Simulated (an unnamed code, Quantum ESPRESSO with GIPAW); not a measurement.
## LiAlSi2O6: from the crystal structure to its NMR spectrum

Wanted: NMR shieldings and quadrupolar couplings for each site of LiAlSi2O6.

Calculated with Quantum ESPRESSO with GIPAW 8.0dev (patched build); DFT, PBEsol, plane-wave PAW (pslibrary 1.0.0 recipes), scalar-relativistic, GIPAW; a patched development version of the program.

## (1) Starting point

The structure is orthorhombic, space group C222 (No. 21). Conventional cell: a = 5.300 Å, b = 9.111 Å, c = 5.541 Å, α = 90.00°, β = 90.00°, γ = 90.00°. Si has 4 O at 1.63 Å nearest. Nearest to Al lie 4 O at 1.76 Å. Nearest to O lie 1 Si at 1.63 Å and 1 Al at 1.76 Å and 1 Li at 1.98 Å. O has 2 Si at 1.63 Å nearest. Nearest to Li lie 4 O at 1.98 Å. Farther neighbours and most contacts between anions are not listed.

The cell is a computed entry of the Materials Project; it need not be the form that is stable at ambient conditions.

This structure had its atoms relaxed beforehand (DFT, PBEsol, plane-wave PAW (pslibrary 1.0.0 recipes), Quantum ESPRESSO with GIPAW), starting from the database entry, since shieldings follow bond lengths closely.

## (2) The SCF step

GIPAW is a response on top of the ground state, so the wavefunctions come first. Their errors pass straight into the induced current, hence the tight threshold. No empty states are asked for: the response is solved without them. The mesh has a spacing of 0.38 Å⁻¹ at most. The PAW files were made with ld1.x from the pslibrary 1.0.0 recipes, with GIPAW reconstruction switched on.

File scf.in:

```
&control
  calculation = 'scf'
  prefix = 'x'
  outdir = './tmp/'
  pseudo_dir = './'
/
&system
  ibrav = 0
  nat = 10
  ntyp = 4
  ecutwfc = 55
  ecutrho = 330
  nbnd = 25
/
&electrons
  conv_thr = 1.0d-10
  mixing_beta = 0.7
  electron_maxstep = 100
/
ATOMIC_SPECIES
  Si 28.085 Si.pbesol-n-kjpaw_psl.1.0.0-gipaw.UPF
  Al 26.982 Al.pbesol-n-kjpaw_psl.1.0.0-gipaw.UPF
  O 15.999 O.pbesol-n-kjpaw_psl.1.0.0-gipaw.UPF
  Li 6.940 Li.pbesol-sl-kjpaw_psl.1.0.0-gipaw.UPF
CELL_PARAMETERS angstrom
  2.65022776 -4.55564834 0.00000000
  2.65022776 4.55564834 0.00000000
  0.00000000 0.00000000 5.54064500
ATOMIC_POSITIONS crystal
  Si -0.00000000 0.50000000 0.83241397
  Si 0.50000000 0.00000000 0.16758603
  Al 0.50000000 0.50000000 0.50000000
  O 0.38459003 0.17531150 0.33605964
  O 0.82468850 0.61540997 0.66394036
  O 0.77108601 0.22891399 0.00000000
  O 0.61540997 0.82468850 0.33605964
  O 0.17531150 0.38459003 0.66394036
  O 0.22891399 0.77108601 -0.00000000
  Li 0.00000000 0.00000000 0.50000000
K_POINTS automatic
  4 4 3 0 0 0
```

Launch:

```
> mpirun -np 4 pw.x -nk 4 -in scf.in > scf.out
```

Log:

```text
using ibrav=0 with symmetry is DISCOURAGED, use correct ibrav instead

     bravais-lattice index     =            0
     lattice parameter (alat)  =       9.9597  a.u.
     unit-cell volume          =     902.8598 (a.u.)^3
     number of atoms/cell      =           10
     number of atomic types    =            4
     number of electrons       =        50.00
     number of Kohn-Sham states=           25
     kinetic-energy cutoff     =      55.0000  Ry
     charge density cutoff     =     330.0000  Ry
     scf convergence threshold =      1.0E-10
     mixing beta               =       0.7000
     number of iterations used =            8  plain     mixing
     Exchange-correlation= SLA-PW-PSX-PSC
                           (   1   4  10   8   0   0   0)
[...]
Si                4.00    28.08500     Si( 1.00)
     Al                3.00    26.98200     Al( 1.00)
     O                 6.00    15.99900     O ( 1.00)
     Li                3.00     6.94000     Li( 1.00)

      4 Sym. Ops. (no inversion) found
[...]
number of k points=    14
[...]
Dense  grid:    91345 G-vectors     FFT dimensions: (  60,  60,  64)

     Smooth grid:    49747 G-vectors     FFT dimensions: (  48,  48,  50)

     Check: negative core charge=   -0.000003

     Initial potential from superposition of free atoms

     starting charge      49.9919, renormalised to      50.0000
     Starting wfcs are   41 randomized atomic wfcs

     Self-consistent Calculation

     iteration #  1     ecut=    55.00 Ry     beta= 0.70
     Davidson diagonalization with overlap
     ethr =  1.00E-02,  avg # of iterations =  2.0

     total energy              =    -390.92617972 Ry
     estimated scf accuracy    <       2.97478447 Ry

     iteration #  2     ecut=    55.00 Ry     beta= 0.70
     Davidson diagonalization with overlap
     ethr =  5.95E-03,  avg # of iterations =  5.6

     total energy              =    -392.68246825 Ry
     estimated scf accuracy    <       0.94517881 Ry

     iteration #  3     ecut=    55.00 Ry     beta= 0.70
     Davidson diagonalization with overlap
     ethr =  1.89E-03,  avg # of iterations =  3.2

     total energy              =    -392.66982258 Ry
     estimated scf accuracy    <       0.28259907 Ry

[...]
total energy              =    -392.89287118 Ry
[...]
iteration # 34     ecut=    55.00 Ry     beta= 0.70
     Davidson diagonalization with overlap
     ethr =  1.31E-11,  avg # of iterations =  1.6

     total energy              =    -392.89287118 Ry
     estimated scf accuracy    <          4.3E-09 Ry

     iteration # 35     ecut=    55.00 Ry     beta= 0.70
     Davidson diagonalization with overlap
     ethr =  8.55E-12,  avg # of iterations =  3.6

     End of self-consistent calculation
     [one-electron energies left out]

!    total energy              =    -392.89287118 Ry
     total all-electron energy =     -2559.008686 Ry
     estimated scf accuracy    <          9.3E-11 Ry

     The total energy is the sum of the following terms:
     one-electron contribution =    -124.80528190 Ry
     hartree contribution      =      87.23057306 Ry
     xc contribution           =     -63.52263938 Ry
     ewald contribution        =    -134.06500054 Ry
     one-center paw contrib.   =    -157.73052242 Ry

     convergence has been achieved in  35 iterations
[...]
JOB DONE.
```

It converged in 35 cycles to an estimated accuracy of 9e-11 Ry, on 14 irreducible k-points.

## (3) Shieldings

A uniform field breaks periodicity, so gipaw.x applies it as a wave of small q and takes the limit. It solves for the first-order states, builds the induced current and gets the field at each nucleus by Biot–Savart; the PAW spheres add what the smooth waves miss near the nuclei. pawproj makes the reconstruction use the PAW data sets' own projectors.

File nmr.in:

```
&inputgipaw
  job = 'nmr'
  prefix = 'x'
  tmp_dir = './tmp/'
  restart_mode = 'from_scratch'
  verbosity = 'low'
  q_gipaw = 0.01
  spline_ps = .true.
  conv_threshold = 1.0d-11
  use_nmr_macroscopic_shape = .false.
  pawproj(1) = .true.
  pawproj(2) = .true.
  pawproj(3) = .true.
  pawproj(4) = .true.
/
```

Launch:

```
> mpirun -np 4 gipaw.x -in nmr.in > nmr.out
```

Log:

```text
[banner, memory and clock lines left out]
[a note of our patched build left out]

     Parallelizing q-star over 1 images

     IMPORTANT: XC functional enforced from input :
     Exchange-correlation= PBESOL
                           (   1   4  10   8   0   0   0)
     Any further DFT definition will be discarded
     Please, verify this is what you really want

     Check: negative core charge=   -0.000003
[...]
alpha_pv=     83.4343 eV

     spline_ps is .false., expect some extrapolation errors

     q-space interpolation up to    66.00 Rydberg

     GIPAW job: nmr
     NMR macroscopic correction: no
[...]
Computing the magnetic susceptibility     isolve=0    ethr=  0.1000E-10
     Starting from scratch
     k-point #    1 of    14      pool #  1
[...]
End of magnetic susceptibility calculation

     f-sum rule (1st term):
           -46.0657         -0.0000          0.0000
             0.0000        -46.0326          0.0000
             0.0000          0.0000        -46.0327

     f-sum rule (2nd term):
            -0.9732         -0.0000          0.0000
             0.0000         -1.0055          0.0000
             0.0000          0.0000         -1.0057

     f-sum rule (should be   -47.0354):
           -47.0389         -0.0000          0.0000
             0.0000        -47.0381          0.0000
             0.0000          0.0000        -47.0385

[... susceptibilities left out ...]
     Contributions to the NMR chemical shifts: -------------------------------

     Macroscopic shape contribution in ppm:                    0.00
             0.0000          0.0000          0.0000
             0.0000          0.0000          0.0000
             0.0000          0.0000          0.0000

     Core contribution in ppm:

     Atom  1  Si  pos: (  0.251423  0.432188  0.875089)  core sigma:         836.91
     Atom  2  Si  pos: (  0.251423 -0.432188  0.176178)  core sigma:         836.91
     Atom  3  Al  pos: (  0.502847  0.000000  0.525633)  core sigma:         765.91
     Atom  4  O   pos: (  0.281545 -0.180895  0.353288)  core sigma:         270.50
     Atom  5  O   pos: (  0.724149 -0.180895  0.697978)  core sigma:         270.50
     Atom  6  O   pos: (  0.502847 -0.468640  0.000000)  core sigma:         270.50
     Atom  7  O   pos: (  0.724149  0.180895  0.353288)  core sigma:         270.50
     Atom  8  O   pos: (  0.281545  0.180895  0.697978)  core sigma:         270.50
     Atom  9  O   pos: (  0.502847  0.468640  0.000000)  core sigma:         270.50
     Atom 10  Li  pos: (  0.000000  0.000000  0.525633)  core sigma:           0.00

     Bare contribution in ppm:

     Atom  1  Si  pos: (  0.251423  0.432188  0.875089)  bare sigma:         -26.33
[...]
Atom  2  Si  pos: (  0.251423 -0.432188  0.176178)  bare sigma:         -26.33
[...]
Atom  3  Al  pos: (  0.502847  0.000000  0.525633)  bare sigma:         -17.48
[...]
Atom  4  O   pos: (  0.281545 -0.180895  0.353288)  bare sigma:          62.36
[...]
Atom  5  O   pos: (  0.724149 -0.180895  0.697978)  bare sigma:          62.36
[...]
Atom  6  O   pos: (  0.502847 -0.468640  0.000000)  bare sigma:          59.78
[...]
Atom  7  O   pos: (  0.724149  0.180895  0.353288)  bare sigma:          62.36
[...]
Atom  8  O   pos: (  0.281545  0.180895  0.697978)  bare sigma:          62.36
[...]
Atom  9  O   pos: (  0.502847  0.468640  0.000000)  bare sigma:          59.78
[...]
Atom 10  Li  pos: (  0.000000  0.000000  0.525633)  bare sigma:          13.52
[...]
Diamagnetic contribution in ppm:

     Atom  1  Si  pos: (  0.251423  0.432188  0.875089)  dia sigma:           1.84
[...]
Atom  2  Si  pos: (  0.251423 -0.432188  0.176178)  dia sigma:           1.84
[...]
Atom  3  Al  pos: (  0.502847  0.000000  0.525633)  dia sigma:           2.42
[...]
Atom  4  O   pos: (  0.281545 -0.180895  0.353288)  dia sigma:          18.29
[...]
Atom  5  O   pos: (  0.724149 -0.180895  0.697978)  dia sigma:          18.29
[...]
Atom  6  O   pos: (  0.502847 -0.468640  0.000000)  dia sigma:          18.59
[...]
Atom  7  O   pos: (  0.724149  0.180895  0.353288)  dia sigma:          18.29
[...]
Atom  8  O   pos: (  0.281545  0.180895  0.697978)  dia sigma:          18.29
[...]
Atom  9  O   pos: (  0.502847  0.468640  0.000000)  dia sigma:          18.59
[...]
Atom 10  Li  pos: (  0.000000  0.000000  0.525633)  dia sigma:          69.63
[...]
Paramagnetic contribution in ppm:

     Atom  1  Si  pos: (  0.251423  0.432188  0.875089)  para sigma:        -383.91
[...]
Atom  2  Si  pos: (  0.251423 -0.432188  0.176178)  para sigma:        -383.91
[...]
Atom  3  Al  pos: (  0.502847  0.000000  0.525633)  para sigma:        -252.99
[...]
Atom  4  O   pos: (  0.281545 -0.180895  0.353288)  para sigma:          72.28
[...]
Atom  5  O   pos: (  0.724149 -0.180895  0.697978)  para sigma:          72.28
[...]
Atom  6  O   pos: (  0.502847 -0.468640  0.000000)  para sigma:          66.58
[...]
Atom  7  O   pos: (  0.724149  0.180895  0.353288)  para sigma:          72.28
[...]
Atom  8  O   pos: (  0.281545  0.180895  0.697978)  para sigma:          72.28
[...]
Atom  9  O   pos: (  0.502847  0.468640  0.000000)  para sigma:          66.58
[...]
Atom 10  Li  pos: (  0.000000  0.000000  0.525633)  para sigma:          -2.01
[...]
Paramagnetic US occ-occ contribution in ppm:

     Atom  1  Si  pos: (  0.251423  0.432188  0.875089)  para_oo sigma:          -3.53
[...]
Atom  2  Si  pos: (  0.251423 -0.432188  0.176178)  para_oo sigma:          -3.53
[...]
Atom  3  Al  pos: (  0.502847  0.000000  0.525633)  para_oo sigma:          -2.20
[...]
Atom  4  O   pos: (  0.281545 -0.180895  0.353288)  para_oo sigma:          -1.61
[...]
Atom  5  O   pos: (  0.724149 -0.180895  0.697978)  para_oo sigma:          -1.61
[...]
Atom  6  O   pos: (  0.502847 -0.468640  0.000000)  para_oo sigma:          -2.10
[...]
Atom  7  O   pos: (  0.724149  0.180895  0.353288)  para_oo sigma:          -1.61
[...]
Atom  8  O   pos: (  0.281545  0.180895  0.697978)  para_oo sigma:          -1.61
[...]
Atom  9  O   pos: (  0.502847  0.468640  0.000000)  para_oo sigma:          -2.10
[...]
Atom 10  Li  pos: (  0.000000  0.000000  0.525633)  para_oo sigma:          -0.01
[...]
Paramagnetic US L_R Q_R contribution in ppm:

     Atom  1  Si  pos: (  0.251423  0.432188  0.875089)  para_lq sigma:           1.81
[...]
Atom  2  Si  pos: (  0.251423 -0.432188  0.176178)  para_lq sigma:           1.81
[...]
Atom  3  Al  pos: (  0.502847  0.000000  0.525633)  para_lq sigma:          -2.21
[...]
Atom  4  O   pos: (  0.281545 -0.180895  0.353288)  para_lq sigma:        -204.43
[...]
Atom  5  O   pos: (  0.724149 -0.180895  0.697978)  para_lq sigma:        -204.43
[...]
Atom  6  O   pos: (  0.502847 -0.468640  0.000000)  para_lq sigma:        -204.19
[...]
Atom  7  O   pos: (  0.724149  0.180895  0.353288)  para_lq sigma:        -204.43
[...]
Atom  8  O   pos: (  0.281545  0.180895  0.697978)  para_lq sigma:        -204.43
[...]
Atom  9  O   pos: (  0.502847  0.468640  0.000000)  para_lq sigma:        -204.19
[...]
Atom 10  Li  pos: (  0.000000  0.000000  0.525633)  para_lq sigma:          -0.20
[...]
Total NMR chemical shifts in ppm: ---------------------------------------
     (adopting the Simpson convention for anisotropy and asymmetry)-----------

     Atom  1  Si  pos: (  0.251423  0.432188  0.875089)  Total sigma:         426.79
           410.0718         -3.8221          0.0000
            -1.7115        441.8371          0.0000
             0.0000          0.0000        428.4622

     Si      1    anisotropy:    -25.44    eta:    0.8028
[...]
Atom  2  Si  pos: (  0.251423 -0.432188  0.176178)  Total sigma:         426.79
[... its tensor is left out ...]
     Atom  3  Al  pos: (  0.502847  0.000000  0.525633)  Total sigma:         493.45
           501.8410          0.0000         -0.0000
            -0.0000        489.9973          0.0000
            -0.0000          0.0000        488.5093

     Al      3    anisotropy:     12.59    eta:    0.1773
[...]
Atom  4  O   pos: (  0.281545 -0.180895  0.353288)  Total sigma:         217.40
           192.9894         10.0470          8.5075
            12.4423        239.1809         34.6901
            10.9309         36.3065        220.0156

     O       4    anisotropy:     77.79    eta:    0.0622
[...]
Atom  5  O   pos: (  0.724149 -0.180895  0.697978)  Total sigma:         217.40
[... its tensor is left out ...]
     Atom  6  O   pos: (  0.502847 -0.468640  0.000000)  Total sigma:         209.17
           240.4000         -0.0000        -44.5685
            -0.0000        174.2735          0.0000
           -44.0009         -0.0000        212.8302

     O       6    anisotropy:     95.74    eta:    0.0934
[...]
Atom  7  O   pos: (  0.724149  0.180895  0.353288)  Total sigma:         217.40
[... its tensor is left out ...]
     Atom  8  O   pos: (  0.281545  0.180895  0.697978)  Total sigma:         217.40
[... its tensor is left out ...]
     Atom  9  O   pos: (  0.502847  0.468640  0.000000)  Total sigma:         209.17
[... its tensor is left out ...]
     Atom 10  Li  pos: (  0.000000  0.000000  0.525633)  Total sigma:          80.94
            86.3473         -0.0000          0.0000
            -0.0000         79.0478         -0.0000
            -0.0000         -0.0000         77.4256

     Li     10    anisotropy:      8.11    eta:    0.3000
[...]
```

The f-sum rule is met to 0.0035 of 47.0 (0.007 %). Converged shieldings require that this miss be small, but a small miss does not prove them.

From the symmetric part of each tensor, with principal values σ11 ≤ σ22 ≤ σ33: σ_iso is their mean, the span is σ33 − σ11 and the skew 3(σ_iso − σ22)/span. (gipaw.x prints an anisotropy in another convention.)

| site | atom no. | atoms in cell | σ_iso (ppm) | span (ppm) | skew |
| --- | --- | --- | --- | --- | --- |
| Si | 1 | 2 | 426.8 | 32.2 | -0.16 |
| Al | 3 | 1 | 493.4 | 13.3 | 0.78 |
| O(1) | 4 | 4 | 217.4 | 79.4 | 0.92 |
| O(2) | 6 | 2 | 209.2 | 98.7 | 0.88 |
| Li | 10 | 1 | 80.94 | 8.92 | 0.64 |

The macroscopic shape term is switched off. For a spherical sample the valence susceptibility of this run would add about 7 ppm to every site, a rough estimate, since the susceptibility converges slowly and lacks part of the PAW terms. Differences within the crystal don't depend on it, but shieldings of different compounds can't be compared to better than a few ppm without it.

In this run the largest span is that of O(2) (site symmetry 2), with principal values 174.3, 180.2 and 273.0 ppm.

## (4) Field gradients

7Li, 27Al and 17O have a quadrupole moment, which couples to the field gradient and broadens the lines. The gradient is a property of the ground-state density and needs no response; it is taken from a second code that counts the whole PAW charge. C_Q = eQV_zz/h, with Q = -0.0401 barn for 7Li, 0.1466 barn for 27Al, -0.02558 barn for 17O.

This step: DFT, PBEsol, plane-wave PAW, default files (PAW set soft_2), scalar-relativistic, field gradients (unnamed code), on the same atoms.

File input.yaml:

```yaml
crystal:
  lattice:
    - [2.6502277629, -4.5556483377, 0.0]
    - [2.6502277629, 4.5556483377, 0.0]
    - [0.0, 0.0, 5.540645]
  atoms:
    - { symbol: Si, position: [0.0, 0.5, 0.8324139651] }
    - { symbol: Si, position: [0.5, 0.0, 0.1675860349] }
    - { symbol: Al, position: [0.5, 0.5, 0.5] }
    - { symbol: O, position: [0.3845900322, 0.1753115033, 0.3360596421] }
    - { symbol: O, position: [0.8246884967, 0.6154099678, 0.6639403579] }
    - { symbol: O, position: [0.7710860104, 0.2289139896, 0.0] }
    - { symbol: O, position: [0.6154099678, 0.8246884967, 0.3360596421] }
    - { symbol: O, position: [0.1753115033, 0.3845900322, 0.6639403579] }
    - { symbol: O, position: [0.2289139896, 0.7710860104, 0.0] }
    - { symbol: Li, position: [0.0, 0.0, 0.5] }
kpoints:
  mp_grid: { grid: [4, 4, 3] }
scf:
  occupations: { method: fixed }
hamiltonian:
  xc: pbesol
  pseudopotentials: { kind: paw, frozen_core: stored }
output:
  forces: false
  stress: false
  efg: { quadrupole_moments_barn: { Al: 0.1466, O: -0.02558, Li: -0.0401 } }
```

Launch:

```
> dft run input.yaml --threads 4 --pin off --max-ram 8192MiB --backend cpu --events-out ev --progress --plain --runs-dir out
```

Log:

```text
[... set-up, SCF cycles and energies left out ...]
--- PAW observables at the nuclei: V_zz in 10²¹ V/m², potentials from the cell's mean, atoms counted from 1 ---
  atom   1  Si V_zz =    -1.125373   η = 0.9054   by run symmetry: allowed
  atom   2  Si V_zz =    -1.125373   η = 0.9054   by run symmetry: allowed
  atom   3  Al V_zz =    -1.374447   η = 0.7300   by run symmetry: allowed   C_q = -4.8721 MHz
  atom   4  O  V_zz =    +6.966316   η = 0.3467   by run symmetry: allowed   C_q = -4.3088 MHz
  atom   5  O  V_zz =    +6.966316   η = 0.3467   by run symmetry: allowed   C_q = -4.3088 MHz
  atom   6  O  V_zz =   +10.562731   η = 0.0591   by run symmetry: allowed   C_q = -6.5333 MHz
  atom   7  O  V_zz =    +6.966316   η = 0.3467   by run symmetry: allowed   C_q = -4.3088 MHz
  atom   8  O  V_zz =    +6.966316   η = 0.3467   by run symmetry: allowed   C_q = -4.3088 MHz
  atom   9  O  V_zz =   +10.562731   η = 0.0591   by run symmetry: allowed   C_q = -6.5333 MHz
  atom  10  Li V_zz =    -0.057815   η = 0.0281   by run symmetry: allowed   C_q = +0.0561 MHz
[the lines on potentials at the nuclei are left out]
```

The job ended after 1.2 s (4 threads; peak memory 0.38 GiB).

Among nuclei of half-integer spin the second-order effect is largest for 17O on O(2) (spin 5/2, C_Q -6.53 MHz): at 9.4 T it moves the centre of gravity of the MAS line by -87 ppm from δ_iso, and by a quarter of that at twice the field, by δ_Q = −(3/40)(C_Q/ν0)²(1 + η²/3)[I(I+1) − 3/4]/[I²(2I−1)²] × 10⁶ ppm with ν0 = 54.3 MHz.

(Continued in part 2 of 2.)

[Banner, clock, file and message-heading lines were taken out of the pw.x and gipaw.x logs.]

[Logs are printed without paths, hosts, clocks, repeated set-up lines and the standing remarks that a program may print on its own settings, such as how far it seeks lower states.]

[Hosts, paths, dates, database ids (printed as entryN), source tags and the programs' standing remarks are cut or masked in the printed files.]

[Where no reference line passes its bar on scatter, no shift is given, so a measured shift of this compound may stand uncompared.]
